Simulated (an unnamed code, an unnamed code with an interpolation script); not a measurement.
# Ge3N4 (I-43d): what limits a Wannier interpolation of GW

Aim: vary the Wannier model and the GW settings for Ge3N4 (I-43d) and see what the interpolated bands lose.

Main program and level: unnamed code; maximally localised Wannier functions, LDA, plane waves, PAW.

### Step 1. Set-up

Symmetry: I-43d, No. 220, cubic system. The conventional cell has a = 6.865 Å, b = 6.865 Å, c = 6.865 Å, α = 90.00°, β = 90.00°, γ = 90.00°. Nearest to Ge lie 4 N at 1.86 Å. N has 3 Ge at 1.86 Å nearest. Farther neighbours and most contacts between anions are not listed.

Structure file:

```cif
data_structure
_symmetry_space_group_name_H-M 'P 1'
_symmetry_Int_Tables_number 1
_cell_length_a 5.9454
_cell_length_b 5.9454
_cell_length_c 5.9454
_cell_angle_alpha 109.471
_cell_angle_beta 109.471
_cell_angle_gamma 109.471
_cell_volume 161.78
loop_
_atom_site_label
_atom_site_type_symbol
_atom_site_fract_x
_atom_site_fract_y
_atom_site_fract_z
_atom_site_occupancy
Ge1 Ge 0.25000 0.12500 0.87500 1
Ge2 Ge 0.87500 0.25000 0.12500 1
Ge3 Ge 0.75000 0.37500 0.62500 1
Ge4 Ge 0.62500 0.75000 0.37500 1
Ge5 Ge 0.12500 0.87500 0.25000 1
Ge6 Ge 0.37500 0.62500 0.75000 1
N7 N 0.55520 0.55520 0.55520 1
N8 N 0.44480 0.50000 0.00000 1
N9 N 0.50000 0.00000 0.94480 1
N10 N 0.00000 0.44480 0.50000 1
N11 N 0.94480 0.50000 0.00000 1
N12 N 0.05520 0.05520 0.05520 1
N13 N 0.00000 0.94480 0.50000 1
N14 N 0.50000 0.00000 0.44480 1
```

The cell and positions come from the Crystallography Open Database and are kept as given unless a step says otherwise. This is not the form that Ge3N4 usually takes at ambient conditions. The default PAW set here is soft_2. Its files were made with PBE.

### Step 2. Wannier model on 8×8×8

Localised functions give a small Hamiltonian that interpolates between mesh points at no cost.

Input file input.yaml:

```yaml
crystal:
  lattice:
    - [-3.4326, 3.4326, 3.4326]
    - [3.4326, -3.4326, 3.4326]
    - [3.4326, 3.4326, -3.4326]
  atoms:
    - { symbol: Ge, position: [0.25, 0.125, 0.875] }
    - { symbol: Ge, position: [0.875, 0.25, 0.125] }
    - { symbol: Ge, position: [0.75, 0.375, 0.625] }
    - { symbol: Ge, position: [0.625, 0.75, 0.375] }
    - { symbol: Ge, position: [0.125, 0.875, 0.25] }
    - { symbol: Ge, position: [0.375, 0.625, 0.75] }
    - { symbol: "N", position: [0.5552, 0.5552, 0.5552] }
    - { symbol: "N", position: [0.4448, 0.5, 0.0] }
    - { symbol: "N", position: [0.5, 0.0, 0.9448] }
    - { symbol: "N", position: [0.0, 0.4448, 0.5] }
    - { symbol: "N", position: [0.9448, 0.5, 0.0] }
    - { symbol: "N", position: [0.0552, 0.0552, 0.0552] }
    - { symbol: "N", position: [0.0, 0.9448, 0.5] }
    - { symbol: "N", position: [0.5, 0.0, 0.4448] }
kpoints:
  mp_grid: { grid: [4, 4, 4] }
hamiltonian:
  xc: lda
scf:
  occupations: { method: fixed }
  n_extra_bands: 86
output:
  wannier:
    kmesh: [8, 8, 8]
    projections:
      - { species: Ge, l: s, shell: 4 }
      - { species: Ge, l: p, shell: 4 }
      - { species: "N", l: p, shell: 2 }
    minimise: true
    write_hr: true
    seedname: w
    conv_tol: 1.0e-06
    max_iter: 20000
    stability_check: false
    disentanglement:
      window: [-0.69, 21.92]
      frozen_window: [-0.69, 14.29]
      conv_tol: 1.0e-08
```

Command:

```
$ dft run input.yaml --threads 16 --pin off --max-ram 64512MiB --backend cuda --events-out ev --progress --plain --runs-dir out --devices 1 --max-vram 78GiB
```

Numbers of over 12 decimals in the logs are rounded to 6 here.

The program printed:

```text
scf.n_extra_bands = 86 over 62 filled bands (N_el = 124.0): the run solves 148 bands
GPUs: using 1 of 1 available (devices: 1).
Engine: dft, aarch64-unknown-linux-gnu
Pseudopotentials: kind: paw
Pseudopotential: Ge, paw, valence charge 14, recommended cutoff 420 eV (normal), Ge.paw
Pseudopotential: N, paw, valence charge 5, recommended cutoff 420 eV (normal), N.paw
Functional definition: SPW92
  exchange = slater_x
  correlation = pw_c
[...]
Crystal: 14 atoms, lattice volume = 161.782 Å³
Basis set: ecut = 420 eV, 3103 PW (Γ)
Bands: 148, of which v1, the nominal top of the filled ones, is band 62 counted from 1 (61 counted from 0)
Symmetry: 24 space group operations
Space group: I-43d (ITA 220), of the structure as read, at distance tolerance 5.4e-5 Å
k-points: 8 of 64 (time reversal used)
Non-local potential: Ge, projectors of the file, l = 0: 2, l = 1: 2, l = 2: 3, l = 3: 1
Non-local potential: N, projectors of the file, l = 0: 2, l = 1: 2, l = 2: 1
PAW form: soft (Blöchl's): semilocal exchange-correlation on the pseudo side does not see the compensation charge
PAW frozen core: Ge, regenerated for the run's functional, and the local potential with it (the file was generated under x = pbe(κ = 0.804, μ = 0.219515), c = pbe(β = 0.066725))
PAW frozen core: N, regenerated for the run's functional, and the local potential with it (the file was generated under x = pbe(κ = 0.804, μ = 0.219515), c = pbe(β = 0.066725))
PAW one-centre angular grid: Ge, 590 points (default); XC on 64 Gauss nodes
PAW one-centre angular grid: N, 110 points (default); XC on 64 Gauss nodes
Initial density: superposition of atomic densities (neutral atoms: chi_scale 0, normalization atom), corrected by the library's trained network
Initial wavefunctions: pseudopotential atomic-orbital guess
[...]
Functional: x = slater, c = lda
SCF iter   1: F=—  HF=-28286.926103 eV  |F-HF|=—  |Δ(HF+E_count)|=         —  Δρ=1.15e-2  dr2=2.23e-1  ethr=1.77e-3  ⟨swp⟩=4.9  Hψ=4026  notcnv=0  defer=660
preconditioner: auto → Resta (q_TF=auto, 2.610 Å⁻¹)  ε∞=1.9  [insulator: Δε(μ)=1.527 eV  Ē_g=33.659 eV  n_scr=54 (ndim 8)  ℏωp=32.5 eV  f_vac=0.001  ε∞_Penn≈1.9]
SCF iter   2: F=—  HF=-28286.856784 eV  |F-HF|=—  |Δ(HF+E_count)|=   6.93e-2  Δρ=3.40e-3  dr2=5.88e-3  ethr=1.80e-4  ⟨swp⟩=2.0  Hψ=1392  notcnv=0  defer=664
SCF iter   3: F=—  HF=-28286.854395 eV  |F-HF|=—  |Δ(HF+E_count)|=   2.39e-3  Δρ=1.45e-3  dr2=1.72e-3  ethr=4.74e-6  ⟨swp⟩=2.0  Hψ=1063  notcnv=0  defer=664
SCF iter   4: F=—  HF=-28286.854018 eV  |F-HF|=—  |Δ(HF+E_count)|=   3.77e-4  Δρ=5.46e-4  dr2=1.97e-4  ethr=1.39e-6  ⟨swp⟩=3.0  Hψ=1074  notcnv=0  defer=664
SCF iter   5: F=—  HF=-28286.853502 eV  |F-HF|=—  |Δ(HF+E_count)|=   5.16e-4  Δρ=8.51e-5  dr2=6.35e-6  ethr=1.59e-7  ⟨swp⟩=2.0  Hψ=783  notcnv=0  defer=641
SCF iter   6: F=—  HF=-28286.853558 eV  |F-HF|=—  |Δ(HF+E_count)|=   5.61e-5  Δρ=1.11e-5  dr2=1.14e-7  ethr=5.12e-9  ⟨swp⟩=3.0  Hψ=1114  notcnv=0  defer=641
SCF iter   7: F=-28286.853558 eV  HF=-28286.853558 eV  |F-HF|=1.35e-9  |Δ(HF+E_count)|=   9.98e-8  Δρ=1.44e-6  dr2=1.42e-9  ethr=8.06e-11  ⟨swp⟩=10.6  Hψ=7526  notcnv=0
SCF 1 converged in 7 iterations: F = -28286.853558 eV  dr2 = 1.42e-9
[...]
NSCF: frozen V_eff on 8 k-points
[...]
NSCF: frozen V_eff on 32 k-points
the Wannier pass solved 32 of the 512 points of its mesh, and has the states at the others by symmetry: states obtained by the crystal's operations at points that were solved too leave a residual of 3.40e-13 eV (read by the count's bands and the next), within 3.70e-6 eV
SCF converged after 7 iterations
Free energy (F): -28286.853558 eV
Harris-Foulkes:  -28286.853558 eV  (|F-HF|=1.35e-9)
Internal energy: -28286.853558 eV  (E = F + TS)
[...]
Wannier search: line search 4200 of at most 20000: gauge-dependent spread (as the search counts it) 5.6143751 Å², largest recent change 2.6e-6 Å² against conv_tol 1.0e-6 Å², 0 stops escaped
Wannier search: line search 4300 of at most 20000: gauge-dependent spread (as the search counts it) 5.6141970 Å², largest recent change 2.1e-6 Å² against conv_tol 1.0e-6 Å², 0 stops escaped
Wannier search: line search 4400 of at most 20000: gauge-dependent spread (as the search counts it) 5.6140057 Å², largest recent change 2.1e-6 Å² against conv_tol 1.0e-6 Å², 0 stops escaped
Wannier search: line search 4500 of at most 20000: gauge-dependent spread (as the search counts it) 5.6138304 Å², largest recent change 1.7e-6 Å² against conv_tol 1.0e-6 Å², 0 stops escaped
Wannier search: line search 4600 of at most 20000: gauge-dependent spread (as the search counts it) 5.6136777 Å², largest recent change 1.7e-6 Å² against conv_tol 1.0e-6 Å², 0 stops escaped
Wannier search: line search 4700 of at most 20000: gauge-dependent spread (as the search counts it) 5.6135265 Å², largest recent change 1.6e-6 Å² against conv_tol 1.0e-6 Å², 0 stops escaped
Wannier search: line search 4800 of at most 20000: gauge-dependent spread (as the search counts it) 5.6133790 Å², largest recent change 1.6e-6 Å² against conv_tol 1.0e-6 Å², 0 stops escaped
Wannier search: line search 4900 of at most 20000: gauge-dependent spread (as the search counts it) 5.6132339 Å², largest recent change 1.5e-6 Å² against conv_tol 1.0e-6 Å², 0 stops escaped
[...]
Wannier search: line search 6600 of at most 20000: gauge-dependent spread (as the search counts it) 5.6109819 Å², largest recent change 2.3e-6 Å² against conv_tol 1.0e-6 Å², 0 stops escaped
Wannier search: line search 6700 of at most 20000: gauge-dependent spread (as the search counts it) 5.6108577 Å², largest recent change 2.4e-6 Å² against conv_tol 1.0e-6 Å², 0 stops escaped
Wannier search: line search 6800 of at most 20000: gauge-dependent spread (as the search counts it) 5.6107388 Å², largest recent change 1.2e-6 Å² against conv_tol 1.0e-6 Å², 0 stops escaped
Wannier search: line search 6900 of at most 20000: gauge-dependent spread (as the search counts it) 5.6106213 Å², largest recent change 2.2e-6 Å² against conv_tol 1.0e-6 Å², 0 stops escaped
```

Elapsed: 2.3 min, on 1 × NVIDIA GB200 (shared by 2 runs) with 16 threads of Arm Neoverse V2, shared host; peak memory 3.6 GiB.

The column dr2 measures how far the density is from self-consistency, as an energy; F and HF (Harris–Foulkes) agree once it is small.

Numbers from this step:

```yaml
gauge_invariant_spread: 71.37 Å²
diagonal_spread: 0.05531 Å²
off_diagonal_spread: 5.555 Å²
total_spread: 76.98 Å²
least_projectability: 0.1736
localisation_steps: 6968
disentanglement_steps: 58
r_m_s_interpolation_error: 1.10e-4 eV
r_m_s_error_near_the_gap: 1.45e-4 eV
```

Near the gap the model misses directly solved bands by 0.1 meV r.m.s. and by 1 meV at most in the window tested. This tests the starting bands, not the corrections carried with them.

### Step 3. Wannier model on 4×4×4

Edit input.yaml of step 2 so:

```diff
@@ -29,3 +29,3 @@
   wannier:
-    kmesh: [8, 8, 8]
+    kmesh: [4, 4, 4]
     projections:
```

The program printed:

```text
[...]
GPUs: using 1 of 1 available (devices: 1).
[...]
Crystal: 14 atoms, lattice volume = 161.782 Å³
Basis set: ecut = 420 eV, 3103 PW (Γ)
Bands: 148, of which v1, the nominal top of the filled ones, is band 62 counted from 1 (61 counted from 0)
Symmetry: 24 space group operations
[...]
k-points: 8 of 64 (time reversal used)
[...]
SCF iter   1: F=—  HF=-28286.926103 eV  |F-HF|=—  |Δ(HF+E_count)|=         —  Δρ=1.15e-2  dr2=2.23e-1  ethr=1.77e-3  ⟨swp⟩=4.9  Hψ=4026  notcnv=0  defer=660
[...]
SCF iter   7: F=-28286.853558 eV  HF=-28286.853558 eV  |F-HF|=1.35e-9  |Δ(HF+E_count)|=   9.98e-8  Δρ=1.44e-6  dr2=1.42e-9  ethr=8.06e-11  ⟨swp⟩=10.6  Hψ=7526  notcnv=0
SCF 1 converged in 7 iterations: F = -28286.853558 eV  dr2 = 1.42e-9
[...]
NSCF: frozen V_eff on 8 k-points
[...]
SCF converged after 7 iterations
Free energy (F): -28286.853558 eV
[...]
Internal energy: -28286.853558 eV  (E = F + TS)
[...]
```

It took 13 s on 1 × NVIDIA GB200 (shared by 2 runs) with 16 threads; peak memory 1.5 GiB.

Numbers from this step:

* gauge-invariant spread: 65.59 Å²
* diagonal spread: 0.04720 Å²
* off-diagonal spread: 6.286 Å²
* total spread: 71.93 Å²
* least projectability: 0.1772
* localisation steps: 3319
* disentanglement steps: 19
* r.m.s. interpolation error: 0.001472 eV
* r.m.s. error near the gap: 0.001249 eV

Near the gap the model misses directly solved bands by 1.2 meV r.m.s. and by 13 meV at most in the window tested. This tests the starting bands, not the corrections carried with them.

Frozen up to 4.61 eV; above it the model need not follow the bands. The electronic bands at the labelled points (eV, zero at the valence-band top; v1 is the highest filled band, c1 the lowest empty one):

```
    point     v4     v3     v2     v1    c1    c2    c3    c4
        Γ  -0.07  -0.07  -0.07  -0.03  1.61  2.89  2.89  2.89
  halfway  -0.99  -0.63  -0.35  -0.35  3.20  3.52  3.73  4.24
        H  -1.51  -1.51  -1.16  -1.16  4.98  4.98  4.98  4.98
  halfway  -1.15  -1.15  -0.45  -0.45  4.15  4.15  4.60  4.60
        N  -1.02  -1.02   0.00   0.00  3.65  3.65  4.31  4.31
  halfway  -0.88  -0.41  -0.05  -0.03  2.74  3.11  3.25  3.63
        Γ  -0.07  -0.07  -0.07  -0.03  1.61  2.89  2.89  2.89
  halfway  -1.25  -0.25  -0.11  -0.11  3.07  3.41  3.41  3.82
        P  -0.44  -0.44  -0.44  -0.44  4.48  4.48  4.48  4.48
  halfway  -0.89  -0.89  -0.77  -0.12  4.13  4.13  4.85  4.86
        H  -1.51  -1.51  -1.16  -1.16  4.98  4.98  4.98  4.98
jump to P  -0.44  -0.44  -0.44  -0.44  4.48  4.48  4.48  4.48
  halfway  -0.84  -0.84  -0.11  -0.11  3.96  3.96  4.46  4.46
        N  -1.02  -1.02   0.00   0.00  3.65  3.65  4.31  4.31
```

The same for Kohn-Sham, solved directly:

```
point     v4     v3     v2     v1    c1    c2    c3    c4
    Γ  -0.07  -0.07  -0.07  -0.03  1.61  2.89  2.89  2.89
    H  -1.51  -1.51  -1.16  -1.16  4.98  4.98  4.98  4.98
    N  -1.02  -1.02   0.00   0.00  3.65  3.65  4.31  4.31
    Γ  -0.07  -0.07  -0.07  -0.03  1.61  2.89  2.89  2.89
    P  -0.44  -0.44  -0.44  -0.44  4.48  4.48  4.48  4.48
    H  -1.51  -1.51  -1.16  -1.16  4.98  4.98  4.98  4.98
    P  -0.44  -0.44  -0.44  -0.44  4.48  4.48  4.48  4.48
    N  -1.02  -1.02   0.00   0.00  3.65  3.65  4.31  4.31
```

### Step 4. A faulty Wannier input

Edit input.yaml of step 3 so:

```diff
@@ -42,3 +42,3 @@
       window: [-0.69, 21.92]
-      frozen_window: [-0.69, 14.29]
+      frozen_window: [-0.69, 21.42]
       conv_tol: 1.0e-08
```

The program printed:

```text
scf.n_extra_bands = 86 over 62 filled bands (N_el = 124.0): the run solves 148 bands
GPUs: using 1 of 1 available (devices: 1).
Engine: dft, aarch64-unknown-linux-gnu
Pseudopotentials: kind: paw
Pseudopotential: Ge, paw, valence charge 14, recommended cutoff 420 eV (normal), Ge.paw
Pseudopotential: N, paw, valence charge 5, recommended cutoff 420 eV (normal), N.paw
Functional definition: SPW92
  exchange = slater_x
  correlation = pw_c
[...]
Crystal: 14 atoms, lattice volume = 161.782 Å³
Basis set: ecut = 420 eV, 3103 PW (Γ)
Bands: 148, of which v1, the nominal top of the filled ones, is band 62 counted from 1 (61 counted from 0)
Symmetry: 24 space group operations
Space group: I-43d (ITA 220), of the structure as read, at distance tolerance 5.4e-5 Å
k-points: 8 of 64 (time reversal used)
Non-local potential: Ge, projectors of the file, l = 0: 2, l = 1: 2, l = 2: 3, l = 3: 1
Non-local potential: N, projectors of the file, l = 0: 2, l = 1: 2, l = 2: 1
PAW form: soft (Blöchl's): semilocal exchange-correlation on the pseudo side does not see the compensation charge
PAW frozen core: Ge, regenerated for the run's functional, and the local potential with it (the file was generated under x = pbe(κ = 0.804, μ = 0.219515), c = pbe(β = 0.066725))
PAW frozen core: N, regenerated for the run's functional, and the local potential with it (the file was generated under x = pbe(κ = 0.804, μ = 0.219515), c = pbe(β = 0.066725))
PAW one-centre angular grid: Ge, 590 points (default); XC on 64 Gauss nodes
PAW one-centre angular grid: N, 110 points (default); XC on 64 Gauss nodes
[...]
SCF 1 converged in 7 iterations: F = -28286.853558 eV  dr2 = 1.42e-9
[...]
NSCF: frozen V_eff on 8 k-points
[...]
NSCF: frozen V_eff on 11 k-points
the Wannier pass solved 11 of the 64 points of its mesh, and has the states at the others by symmetry: states obtained by the crystal's operations at points that were solved too leave a residual of 4.29e-13 eV (read by the count's bands and the next), within 6.67e-6 eV
SCF converged after 7 iterations
Free energy (F): -28286.853558 eV
Harris-Foulkes:  -28286.853558 eV  (|F-HF|=1.35e-9)
Internal energy: -28286.853558 eV  (E = F + TS)
E sigma→0 (E₀):  -28286.853558 eV
Fermi energy:    9.670615 eV
--- Per-component energies (eV) ---
  E_band       = -715.484686
  E_kinetic    = 1716.940939
  E_local      = -15130.723017  (includes V_loc(G=0)·N_el)
  E_nonlocal   = 2935.413323
  E_hartree    = 6433.521567
  E_xc         = -920.569441
  E_vxc        = -992.002497  (∫ρ·V_xc dr)
  E_paw        = -12622.591065  (= ΣΔE_a)
  E_vpaw       = -2112.162750  (= ΣTr[D̂ρ^β])
  E_aug_tail   = 0.001633  (compensation charges beyond the density's cutoff)
  E_ewald      = -10710.937807
  E_core_change = 12.090310  (= ΣΔE_core)
  E_smearing   = -0.000000  (= −TS)
  E_closure    = 0.000000  (closes the sum)
  Σ components = -28286.853558   (vs F -28286.853558, Δ=0.00e0)
--- Band table (eV; the first three rows and the last of 8) ---
  k-point 0: bands = [... 58 lower, 9.5987, 9.5987, 9.5987]
  k-point 1: bands = [... 58 lower, 8.7956, 9.2647, 9.6204]
  k-point 2: bands = [... 58 lower, 8.6502, 8.6502, 9.6706]
  k-point 7: bands = [... 58 lower, 8.1610, 8.1610, 8.5160]
WARN: one of the run's output files is refused, and neither it nor the files that depend on it are written in full: <dir> frozen window holds 51 > num_wann = 48 bands at ik = 0 (ik counts from 0, the k-points of the .win, .mmn and .eig files from 1)
```

It took 4 s on 1 × NVIDIA GB200 (shared by 2 runs) with 16 threads; peak memory 1.5 GiB.

The run ended with an error after its SCF cycle had converged; no result of it is taken.

The fault put into this input: a frozen window with more states than functions.

### Step 5. G0W0: 4×4×4 mesh, 1198 empty bands, screening to 220 eV

Now the one-shot GW correction: screening in the RPA, then the self-energy of the levels asked for.

This step: G0W0 on LDA, plane waves, PAW.

input.yaml, the sections that differ from step 4:

```yaml
scf:
  occupations: { method: fixed }
gw:
  n_empty_bands: 1198
  ecut_chi: 220.0
  qp_bands: [v24, c6]
  screening: { model: contour_deformation }
# crystal, kpoints, hamiltonian: as in step 4
# output: removed
```

The program printed:

```text
GPUs: using 1 of 1 available (devices: 1).
[...]
Crystal: 14 atoms, lattice volume = 161.782 Å³
Basis set: ecut = 420 eV, 3103 PW (Γ)
Bands: 76, of which v1, the nominal top of the filled ones, is band 62 counted from 1 (61 counted from 0)
Symmetry: 24 space group operations
[...]
k-points: 8 of 64 (time reversal used)
[...]
6    49      5.0689   -21.1620     3.3295   -17.0539  0.7500     4.2820     4.2904  root
[...]
7    65     14.6535    -8.2468    -4.8236   -13.7571  0.8056    15.3471    15.3401  root
     7    66     14.6535    -8.2468    -4.8236   -13.7571  0.8056    15.3471    15.3401  root
     7    67     14.6535    -8.2468    -4.8236   -13.7571  0.8056    15.3471    15.3401  root
     7    68     14.6535    -8.2468    -4.8236   -13.7571  0.8056    15.3471    15.3401  root
[key lines of the parts left out:]
SCF converged after 7 iterations
Free energy (F): -28286.853558 eV
Fermi energy:    9.670628 eV
```

Run time: 82 s. Hardware: 1 × NVIDIA GB200 (shared by 2 runs) with 16 threads; peak memory 3.4 GiB; 2.9 min of CPU time.

The G0W0 gap on the mesh is 2.939 eV.

### Step 6. G0W0: 2×2×2 mesh, 1198 empty bands, screening to 220 eV

Edit input.yaml of step 5 so:

```diff
@@ -21,3 +21,3 @@
 kpoints:
-  mp_grid: { grid: [4, 4, 4] }
+  mp_grid: { grid: [2, 2, 2] }
 hamiltonian:
```

The program printed:

```text
GPUs: using 1 of 1 available (devices: 1).
[...]
Crystal: 14 atoms, lattice volume = 161.782 Å³
Basis set: ecut = 420 eV, 3103 PW (Γ)
Bands: 76, of which v1, the nominal top of the filled ones, is band 62 counted from 1 (61 counted from 0)
Symmetry: 24 space group operations
[...]
k-points: 3 of 8
[...]
1    49      5.4398   -21.3626     3.4397   -17.2186  0.7358     4.7235     4.7354  root
[...]
2    65     14.6567    -8.1704    -4.9744   -13.7429  0.7855    15.2659    15.2548  root
     2    66     14.6567    -8.1704    -4.9744   -13.7429  0.7855    15.2659    15.2548  root
     2    67     14.6567    -8.1704    -4.9744   -13.7429  0.7855    15.2659    15.2548  root
     2    68     14.6567    -8.1704    -4.9744   -13.7429  0.7855    15.2659    15.2548  root
[key lines of the parts left out:]
SCF converged after 7 iterations
Free energy (F): -28286.642776 eV
Fermi energy:    9.685243 eV
```

Run time: 5.9 s. Hardware: 1 × NVIDIA GB200 (shared by 2 runs) with 16 threads; peak memory 2.3 GiB.

The G0W0 gap on the mesh is 2.828 eV.

(Continued in part 2 of 2.)

[Paths, hosts, dates, memory and timing lines, banners, echoed tables and standing remarks are left out of the program output.]

[Logs are printed without paths, hosts, clocks, repeated set-up lines and the standing remarks that a program may print on its own settings, such as how far it seeks lower states.]

[Runs of the session that timed out or met a known fault of the program may be left out.]

[Hosts, paths, dates, database ids (printed as entryN), source tags and the programs' standing remarks are cut or masked in the printed files.]
